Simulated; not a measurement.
# GaS (P6_3/mmc): a sound gap and some common mistakes

How do typical input mistakes show in the output? The test case is GaS (P6_3/mmc).

Main program and level: unnamed code; DFT, PBE, plane waves, PAW.

## Step 1: Starting point

The structure is hexagonal, space group P6_3/mmc (No. 194). Conventional cell: a = 3.585 Å, b = 3.585 Å, c = 15.500 Å, α = 90.00°, β = 90.00°, γ = 120.00°. Nearest to Ga lie 3 S at 2.34 Å and 1 Ga at 2.48 Å. Nearest to S lie 3 Ga at 2.34 Å. Farther neighbours and most contacts between anions are not listed.

Structure file:

```cif
data_structure
_symmetry_space_group_name_H-M 'P 1'
_symmetry_Int_Tables_number 1
_cell_length_a 3.5850
_cell_length_b 3.5850
_cell_length_c 15.5000
_cell_angle_alpha 90.000
_cell_angle_beta 90.000
_cell_angle_gamma 120.000
_cell_volume 172.52
loop_
_atom_site_label
_atom_site_type_symbol
_atom_site_fract_x
_atom_site_fract_y
_atom_site_fract_z
_atom_site_occupancy
Ga1 Ga 0.33333 0.66667 0.17000 1
Ga2 Ga 0.66667 0.33333 0.67000 1
Ga3 Ga 0.33333 0.66667 0.33000 1
Ga4 Ga 0.66667 0.33333 0.83000 1
S5 S 0.33333 0.66667 0.60000 1
S6 S 0.66667 0.33333 0.10000 1
S7 S 0.33333 0.66667 0.90000 1
S8 S 0.66667 0.33333 0.40000 1
```

The cell and positions come from the Crystallography Open Database and are kept as given unless a step says otherwise. The default PAW set here is soft_2. Its files were made with PBE.

## Step 2: The sound run: PBE bands

Levels along a band path, at the cheap level, show where the edges lie and whether the meshes to come will hold them.

Input file input.yaml:

```yaml
crystal:
  lattice:
    - [3.585, 0.0, 0.0]
    - [-1.7925, 3.1047010726, 0.0]
    - [0.0, 0.0, 15.5]
  atoms:
    - { symbol: Ga, position: [0.3333333333, 0.6666666667, 0.17] }
    - { symbol: Ga, position: [0.6666666667, 0.3333333333, 0.67] }
    - { symbol: Ga, position: [0.3333333333, 0.6666666667, 0.33] }
    - { symbol: Ga, position: [0.6666666667, 0.3333333333, 0.83] }
    - { symbol: S, position: [0.3333333333, 0.6666666667, 0.6] }
    - { symbol: S, position: [0.6666666667, 0.3333333333, 0.1] }
    - { symbol: S, position: [0.3333333333, 0.6666666667, 0.9] }
    - { symbol: S, position: [0.6666666667, 0.3333333333, 0.4] }
kpoints:
  mp_grid: { grid: [12, 12, 2] }
  band_path:
    path:
      - [[0.0, 0.0, 0.0], [0.5, 0.0, 0.0], [0.33333333, 0.33333333, 0.0], [0.0, 0.0, 0.0], [0.0, 0.0, 0.5], [0.5, 0.0, 0.5], [0.33333333, 0.33333333, 0.5], [0.0, 0.0, 0.5]]
      - [[0.5, 0.0, 0.5], [0.5, 0.0, 0.0]]
      - [[0.33333333, 0.33333333, 0.5], [0.33333333, 0.33333333, 0.0]]
    npoints: 10
hamiltonian:
  xc: pbe
scf:
  occupations: { method: fermi_dirac, width: 0.02 }
  n_extra_bands: 6
output:
  eigenvalues: true
  write_density: true
  write_potential: true
  elf: true
  volumetric_format: npy
```

On the command line:

```console
> dft run input.yaml --threads 3 --pin off --max-ram 92160MiB --backend cuda --events-out ev --progress --plain --runs-dir out --devices 1 --max-vram 13GiB
```

Numbers of over 12 decimals in the logs are rounded to 6 here.

Output:

```text
scf.n_extra_bands = 6 over 38 filled bands (N_el = 76.0): the run solves 44 bands
GPUs: using 1 of 1 available (devices: 1).
Engine: dft, x86_64-unknown-linux-gnu
Pseudopotentials: kind: paw
Pseudopotential: Ga, paw, valence charge 13, recommended cutoff 420 eV (normal), Ga.paw
Pseudopotential: S, paw, valence charge 6, recommended cutoff 420 eV (normal), S.paw
Functional definition: PBE
  parameter kappa = 0.804
  parameter beta = 0.066725
  exchange = pbe_x(kappa = kappa, mu = beta*pi^2/3)
  correlation = pbe_c(beta = beta)
device memory: the entry about to start is reckoned to put 4.4 GiB on a device that reports 68.5 GiB free (of which the cap on the GPU budget leaves the run 13.0 GiB)
GPU FFT provider: cuFFT
GPU libraries: cuBLAS 13.8.2, cuFFT 12.4.0, cuSOLVER 12.3.4
Crystal: 8 atoms, lattice volume = 172.520 Å³
Basis set: ecut = 420 eV, 3333 PW (Γ)
Bands: 44, of which v1, the nominal top of the filled ones, is band 38 counted from 1 (37 counted from 0)
Symmetry: 24 space group operations
Space group: P63/mmc (ITA 194), of the structure as read, at distance tolerance 5.6e-5 Å
k-points: 38 of 288
Non-local potential: Ga, projectors of the file, l = 0: 2, l = 1: 2, l = 2: 3, l = 3: 1
Non-local potential: S, projectors of the file, l = 0: 2, l = 1: 2, l = 2: 2
PAW form: soft (Blöchl's): semilocal exchange-correlation on the pseudo side does not see the compensation charge
PAW one-centre angular grid: Ga, 590 points (default); XC on 64 Gauss nodes
PAW one-centre angular grid: S, 110 points (default); XC on 64 Gauss nodes
Initial density: superposition of atomic densities (neutral atoms: chi_scale 0, normalization atom), corrected by the library's trained network
Initial wavefunctions: pseudopotential atomic-orbital guess
GPU buffer pool allocated for 62208 grid points (all kernels)
GPU transforms: local potential and band sums: pruned to the plane-wave sphere, on 24×24×108
Functional: x = pbe(κ = 0.804, μ = 0.219515), c = pbe(β = 0.066725)
SCF iter   1: F=—  HF=-18745.469168 eV  |F-HF|=—  |Δ(HF+E_count)|=         —  Δρ=1.32e-3  dr2=2.67e-3  ethr=1.77e-3  ⟨swp⟩=6.9  Hψ=6447  notcnv=0
preconditioner: auto → Resta (q_TF=auto, 2.380 Å⁻¹)  ε∞=4.2  [insulator: Δε(μ)=1.568 eV  Ē_g=13.736 eV  σ=0.020 eV  W_gap=1.00  n_scr=52 (ndim 8)  ℏωp=24.6 eV  f_vac=0.035  D(μ)=0.00/eV (n_scr^D=0)  ε∞_Penn≈4.2]
SCF iter   2: F=—  HF=-18745.469242 eV  |F-HF|=—  |Δ(HF+E_count)|=   7.43e-5  Δρ=6.82e-4  dr2=5.91e-4  ethr=3.51e-6  ⟨swp⟩=2.0  Hψ=3539  notcnv=0  defer=58
SCF iter   3: F=—  HF=-18745.469699 eV  |F-HF|=—  |Δ(HF+E_count)|=   4.57e-4  Δρ=2.07e-4  dr2=5.29e-5  ethr=7.77e-7  ⟨swp⟩=2.0  Hψ=3034  notcnv=0  defer=58
SCF iter   4: F=—  HF=-18745.469818 eV  |F-HF|=—  |Δ(HF+E_count)|=   1.19e-4  Δρ=7.80e-5  dr2=8.35e-6  ethr=6.96e-8  ⟨swp⟩=2.0  Hψ=3040  notcnv=0  defer=58
SCF iter   5: F=—  HF=-18745.469824 eV  |F-HF|=—  |Δ(HF+E_count)|=   6.12e-6  Δρ=2.76e-5  dr2=1.52e-6  ethr=1.10e-8  ⟨swp⟩=2.0  Hψ=3028  notcnv=0  defer=58
SCF iter   6: F=—  HF=-18745.469827 eV  |F-HF|=—  |Δ(HF+E_count)|=   2.20e-6  Δρ=6.72e-6  dr2=1.07e-7  ethr=2.00e-9  ⟨swp⟩=2.0  Hψ=2228  notcnv=0  defer=58
SCF iter   7: F=-18745.469827 eV  HF=-18745.469827 eV  |F-HF|=1.24e-10  |Δ(HF+E_count)|=   1.74e-7  Δρ=1.30e-6  dr2=5.82e-9  ethr=1.32e-10  ⟨swp⟩=6.7  Hψ=4457  notcnv=0
SCF 1 converged in 7 iterations: F = -18745.469827 eV  dr2 = 5.82e-9
[...]
device memory: the entry about to start is reckoned to put 2.8 GiB on a device that reports 69.1 GiB free (of which the cap on the GPU budget leaves the run 13.0 GiB)
NSCF: frozen V_eff on 93 k-points
SCF converged after 7 iterations
Free energy (F): -18745.469827 eV
Harris-Foulkes:  -18745.469827 eV  (|F-HF|=1.24e-10)
Internal energy: -18745.469827 eV  (E = F + TS)
E sigma→0 (E₀):  -18745.469827 eV
Fermi energy:    7.129680 eV
--- Per-component energies (eV) ---
  E_band       = -315.459799
  E_kinetic    = 888.849785
  E_local      = -9991.921966  (includes V_loc(G=0)·N_el)
  E_nonlocal   = 1815.485115
  E_hartree    = 4610.383578
  E_xc         = -663.661024
  E_vxc        = -580.184448  (∫ρ·V_xc dr)
  E_paw        = -10358.832091  (= ΣΔE_a)
  E_vpaw       = -1668.452893  (= ΣTr[D̂ρ^β])
  E_aug_tail   = -0.000440  (compensation charges beyond the density's cutoff)
  E_ewald      = -5045.772784
  E_smearing   = -0.000000  (= −TS)
  E_closure    = -0.000000  (closes the sum)
  Σ components = -18745.469827   (vs F -18745.469827, Δ=0.00e0)
--- Band table (eV; the first three rows and the last of 38) ---
  k-point 0: bands = [... 34 lower, 4.9008, 4.9241, 4.9241, 6.3503, 7.9944, 8.6933, 9.1905, 9.3995, ... 2 higher]
  k-point 1: bands = [... 34 lower, 4.8940, 4.8940, 5.6242, 5.6242, 8.4349, 8.4349, 9.2769, 9.2769, ... 2 higher]
  k-point 2: bands = [... 34 lower, 4.7234, 4.8291, 5.1342, 6.3063, 8.4434, 9.0118, 9.5716, 9.7765, ... 2 higher]
  k-point 37: bands = [... 34 lower, 3.8017, 3.8017, 4.5159, 4.5159, 8.3510, 8.3510, 9.4104, 9.4104, ... 2 higher]
```

The job ended after 11 s (1 × NVIDIA H100 80GB HBM3 (shared by 6 runs) with 3 threads of AMD EPYC 7R13 (Zen 3), shared host; peak memory 0.99 GiB; 5.2 s of CPU time).

Numbers from this step:

| Property | Result |
| --- | --- |
| filled bands | 38 |
| gap | 1.577 eV |
| valence top at | Γ |
| conduction bottom at | M |
| least direct gap | 1.644 eV |

The gap is indirect, with the least direct gap 0.07 eV higher.

## Step 3: Faulty input 1

input.yaml, the sections that differ from step 2:

```yaml
kpoints:
  mp_grid: { grid: [12, 12, 2] }
  band_path:
    path:
      - [0.0, 0.0, 0.0]
      - [0.5, 0.0, 0.0]
      - [0.33333333, 0.33333333, 0.0]
      - [0.0, 0.0, 0.5]
      - [0.5, 0.0, 0.5]
      - [0.33333333, 0.33333333, 0.5]
    npoints: 1
scf:
  occupations: { method: fermi_dirac, width: 0.02 }
  n_extra_bands: 6
  max_iter: 60
output:
  eigenvalues: true
basis:
  ecutwfc: 100
# crystal, hamiltonian: as in step 2
```

Output:

```text
Warning: basis.ecutwfc = 100 eV is below the records' recommended 420 eV, and the density's cutoff is lower with it unless basis.ecutrho_ratio is high enough to keep the records' density cutoff: compare with a run at a higher cutoff
Warning: basis.ecutrho_ratio 4 (ecutrho = 400 eV, dense FFT grid 12×12×54): the grid does not resolve the core-correction charge of S (measure 1.95 e/Å^2.5), Ga (0.92); warned from 0.08. The energy and each atom's force then go with where the atoms sit on the grid: [figures from the program's tests cut] If this deck is also warned that a cutoff or its ratio is below what is recommended, mend that before anything belo [...]
[...]
GPUs: using 1 of 1 available (devices: 1).
[...]
GPU FFT provider: cuFFT
GPU libraries: cuBLAS 13.8.2, cuFFT 12.4.0, cuSOLVER 12.3.4
Crystal: 8 atoms, lattice volume = 172.520 Å³
Basis set: ecut = 100 eV, 367 PW (Γ)
Bands: 44, of which v1, the nominal top of the filled ones, is band 38 counted from 1 (37 counted from 0)
Symmetry: 24 space group operations
[...]
k-points: 38 of 288
[...]
GPU buffer pool allocated for 7776 grid points (all kernels)
GPU transforms: local potential and band sums: the whole-box path, slower on large boxes, on 12×12×54 (no pruned transform is built for box sides of 12 points)
[...]
SCF iter   1: F=—  HF=-18370.356417 eV  |F-HF|=—  |Δ(HF+E_count)|=         —  Δρ=6.38e-1  dr2=3.54e2  ethr=1.77e-3  ⟨swp⟩=5.8  Hψ=5870  notcnv=0
[...]
SCF iter  10: F=-18052.211511 eV  HF=-18052.211511 eV  |F-HF|=7.46e-10  |Δ(HF+E_count)|=   6.84e-9  Δρ=7.13e-7  dr2=9.61e-10  ethr=1.32e-10  ⟨swp⟩=5.3  Hψ=4635  notcnv=0
SCF 1 converged in 10 iterations: F = -18052.211511 eV  dr2 = 9.61e-10
[...]
NSCF: frozen V_eff on 6 k-points
SCF converged after 10 iterations
Free energy (F): -18052.211511 eV
[...]
Internal energy: -18052.209929 eV  (E = F + TS)
E sigma→0 (E₀):  -18052.210720 eV
Entropy (-TS):   -0.001582 eV (-0.198 meV/atom)
Fermi energy:    4.829108 eV
[...]
--- Band table (eV; the first three rows and the last of 38) ---
  k-point 0: bands = [... 34 lower, 3.7935, 3.9777, 3.9777, 4.7397, 4.9880, 6.0113, 6.2555, 6.3244, ... 2 higher]
  k-point 1: bands = [... 34 lower, 3.9011, 3.9011, 3.9849, 3.9849, 5.6745, 5.6745, 6.2965, 6.2965, ... 2 higher]
  k-point 2: bands = [... 34 lower, 3.6685, 3.8482, 3.8784, 4.9863, 5.4799, 6.4411, 6.5927, 6.7394, ... 2 higher]
  k-point 37: bands = [... 34 lower, 2.4363, 2.4363, 3.0543, 3.0543, 5.7472, 5.7472, 8.1495, 8.1495, ... 2 higher]
```

Run time: 8.3 s. Hardware: 1 × NVIDIA H100 80GB HBM3 (shared by 6 runs) with 3 threads; peak memory 0.9 GiB; 4.1 s of CPU time.

It printed:

| Property | Result |
| --- | --- |
| Fermi energy | 4.829 eV |
| gap | -0.3390 eV |
| least direct gap | 0.2484 eV |

Question: What is wrong here?

The run ended normally, though the input holds a fault or crude settings.

The fault: cutoff far too low. The basis can't hold the pseudo-orbitals, so levels and energy are far off. The gap by band count reads -0.34 eV (the bands overlap) against 1.58 eV.

## Step 4: Faulty input 2

input.yaml, the sections that differ from step 3:

```yaml
kpoints:
  mp_grid: { grid: [1, 1, 1] }
scf:
  occupations: { method: fermi_dirac, width: 0.02 }
  n_extra_bands: 6
# crystal, hamiltonian, output: as in step 3
# basis: removed
```

Output:

```text
[...]
GPUs: using 1 of 1 available (devices: 1).
[...]
GPU FFT provider: cuFFT
GPU libraries: cuBLAS 13.8.2, cuFFT 12.4.0, cuSOLVER 12.3.4
Crystal: 8 atoms, lattice volume = 172.520 Å³
Basis set: ecut = 420 eV, 3333 PW (Γ)
Bands: 44, of which v1, the nominal top of the filled ones, is band 38 counted from 1 (37 counted from 0)
Symmetry: 24 space group operations
[...]
k-points: 1
[...]
GPU buffer pool allocated for 62208 grid points (all kernels)
[...]
SCF iter   1: F=—  HF=-18719.792855 eV  |F-HF|=—  |Δ(HF+E_count)|=         —  Δρ=5.67e-2  dr2=9.39e0  ethr=1.77e-3  ⟨swp⟩=6.0  Hψ=173  notcnv=0
[...]
SCF iter   9: F=-18717.675570 eV  HF=-18717.675570 eV  |F-HF|=2.43e-8  |Δ(HF+E_count)|=   5.00e-7  Δρ=3.41e-6  dr2=2.19e-8  ethr=1.32e-10  ⟨swp⟩=10.0  Hψ=169  notcnv=0
SCF 1 converged in 9 iterations: F = -18717.675570 eV  dr2 = 2.19e-8
[...]
SCF converged after 9 iterations
Free energy (F): -18717.675570 eV
[...]
Internal energy: -18717.675570 eV  (E = F + TS)
E sigma→0 (E₀):  -18717.675570 eV
Fermi energy:    7.695421 eV
[...]
--- Band table (eV) ---
  k-point 0: bands = [... 34 lower, 5.8386, 5.9494, 5.9494, 6.9813, 8.4096, 9.1890, 9.5403, 9.7189, ... 2 higher]
```

Elapsed: 6 s, on 1 × NVIDIA H100 80GB HBM3 (shared by 6 runs) with 3 threads; peak memory 0.82 GiB; 2.9 s of CPU time.

It printed:

| Quantity | Value |
| --- | --- |
| Fermi energy | 7.695 eV |
| gap | 1.428 eV |
| least direct gap | 1.428 eV |

What is wrong here?

The run ended normally, though the input holds a fault or crude settings.

The fault: gap read at the zone centre alone. One k point gives a poor density, and only the levels at Γ. The gap by band count reads 1.43 eV against 1.58 eV.

## Step 5: Faulty input 3

Changes to input.yaml since step 4:

```diff
@@ -15,3 +15,3 @@
 kpoints:
-  mp_grid: { grid: [1, 1, 1] }
+  mp_grid: { grid: [12, 12, 2] }
 hamiltonian:
@@ -19,3 +19,3 @@
 scf:
-  occupations: { method: fermi_dirac, width: 0.02 }
+  occupations: { method: fixed }
   n_extra_bands: 6
@@ -23 +23,3 @@
   eigenvalues: true
+basis:
+  ENCUT: 500
```

Output:

```text
Error: YAML parse error: error: line 25 column 3: unknown field `ENCUT`, expected one of ecutwfc, ecutrho_ratio, smooth_cutoff_half_width, xc_grid, low_memory, fft_grid_basis, precision, gaussian, splines
  --> <input>:25:3
   |
23 |   eigenvalues: true
24 | basis:
25 |   ENCUT: 500
   |   ^ unknown field `ENCUT`, expected one of ecutwfc, ecutrho_ratio, smooth_cutoff_half_width, xc_grid, low_memory, fft_grid_basis, precision, gaussian, splines
26 | checkpoint: { write: ck, compress: false, write_wavefunctions: fals…
   |
```

Elapsed: 0.05 s, on 3 threads; peak memory 0.028 GiB.

Question: What is wrong here?

The run ended with an error.

The program's message: “Error: YAML parse error: error: line 25 column 3: unknown field `ENCUT`, expected one of ecutwfc, ecutrho_ratio, smooth_cutoff_half_width, xc_grid, low_memory, fft_grid_basis, precision, gaussian, spl …”

The fault: a key or word of another program. The word belongs to another program; here the wavefunction cutoff is basis.ecutwfc, the mesh kpoints.mp_grid and the screened hybrid hse06.

## Step 6: Faulty input 4

Changes to input.yaml since step 5:

```diff
@@ -16,2 +16,11 @@
   mp_grid: { grid: [12, 12, 2] }
+  band_path:
+    path:
+      - [0.0, 0.0, 0.0]
+      - [0.5, 0.0, 0.0]
+      - [0.33333333, 0.33333333, 0.0]
+      - [0.0, 0.0, 0.5]
+      - [0.5, 0.0, 0.5]
+      - [0.33333333, 0.33333333, 0.5]
+    npoints: 1
 hamiltonian:
@@ -19,7 +28,7 @@
 scf:
-  occupations: { method: fixed }
+  occupations: { method: fermi_dirac, width: 0.05 }
   n_extra_bands: 6
+  max_iter: 60
 output:
   eigenvalues: true
-basis:
-  ENCUT: 500
+total_charge: -1
```

Output:

```text
[...]
GPUs: using 1 of 1 available (devices: 1).
[...]
GPU FFT provider: cuFFT
GPU libraries: cuBLAS 13.8.2, cuFFT 12.4.0, cuSOLVER 12.3.4
Crystal: 8 atoms, lattice volume = 172.520 Å³
Basis set: ecut = 420 eV, 3333 PW (Γ)
Bands: 45, of which v1, the nominal top of the filled ones, is band 39 counted from 1 (38 counted from 0)
Symmetry: 24 space group operations
[...]
k-points: 38 of 288
[...]
GPU buffer pool allocated for 62208 grid points (all kernels)
[...]
SCF iter   1: F=—  HF=-18738.659929 eV  |F-HF|=—  |Δ(HF+E_count)|=         —  Δρ=4.83e-2  dr2=4.12e0  ethr=1.77e-3  ⟨swp⟩=7.0  Hψ=6552  notcnv=0
[...]
SCF iter   9: F=-18737.267165 eV  HF=-18737.267165 eV  |F-HF|=1.80e-8  |Δ(HF+E_count)|=   1.57e-7  Δρ=2.82e-6  dr2=1.47e-8  ethr=1.30e-10  ⟨swp⟩=5.1  Hψ=5900  notcnv=0
SCF 1 converged in 9 iterations: F = -18737.267165 eV  dr2 = 1.47e-8
[...]
SCF converged after 9 iterations
Free energy (F): -18737.267165 eV
[...]
Internal energy: -18737.237561 eV  (E = F + TS)
E sigma→0 (E₀):  -18737.252363 eV
Entropy (-TS):   -0.029604 eV (-3.700 meV/atom)
Fermi energy:    8.337182 eV
[...]
--- Band table (eV; the first three rows and the last of 38) ---
  k-point 0: bands = [... 35 lower, 4.8656, 4.8656, 6.2938, 7.9032, 8.6240, 9.0821, 9.2981, 10.9399, ... 2 higher]
  k-point 1: bands = [... 35 lower, 4.8354, 5.5430, 5.5430, 8.3616, 8.3616, 9.1699, 9.1699, 10.9978, ... 2 higher]
  k-point 2: bands = [... 35 lower, 4.7706, 5.0464, 6.2504, 8.3629, 8.9502, 9.4701, 9.6826, 10.5985, ... 2 higher]
  k-point 37: bands = [... 35 lower, 3.7154, 4.4843, 4.4843, 8.2144, 8.2144, 9.3392, 9.3392, 10.6962, ... 2 higher]
```

Wall time 11 s (1 × NVIDIA H100 80GB HBM3 (shared by 6 runs) with 3 threads); peak memory 0.93 GiB.

It printed:

- Fermi energy: 8.337 eV

What is the fault?

The run ended normally, though the input holds a fault or crude settings.

The fault: a charged cell. The added or removed charge fills or empties states, and the cell is no longer the neutral crystal; it is another system.

## Step 7: Summary of results

| Item | Value |
| --- | --- |
| sound run | gap 1.58 eV |
| cutoff far too low | converged, gap -0.34 eV |
| gap read at the zone centre alone | converged, gap 1.43 eV |
| a key or word of another program | refused |
| a charged cell | converged |

2 of the 4 faulty inputs ran to the end and printed a gap: a normal exit is no proof of a sound input, and warnings, forces and pressure in the log are worth a look.

[Paths, hosts, dates, memory and timing lines, banners, echoed tables and standing remarks are left out of the program output.]

[Logs are printed without paths, hosts, clocks, repeated set-up lines and the standing remarks that a program may print on its own settings, such as how far it seeks lower states.]

[Runs of the session that timed out or met a known fault of the program may be left out.]

[Cells called generated may have been cut or substituted from an entry of the Crystallography Open Database or the Materials Project.]

[Hosts, paths, dates, database ids (printed as entryN), source tags and the programs' standing remarks are cut or masked in the printed files.]
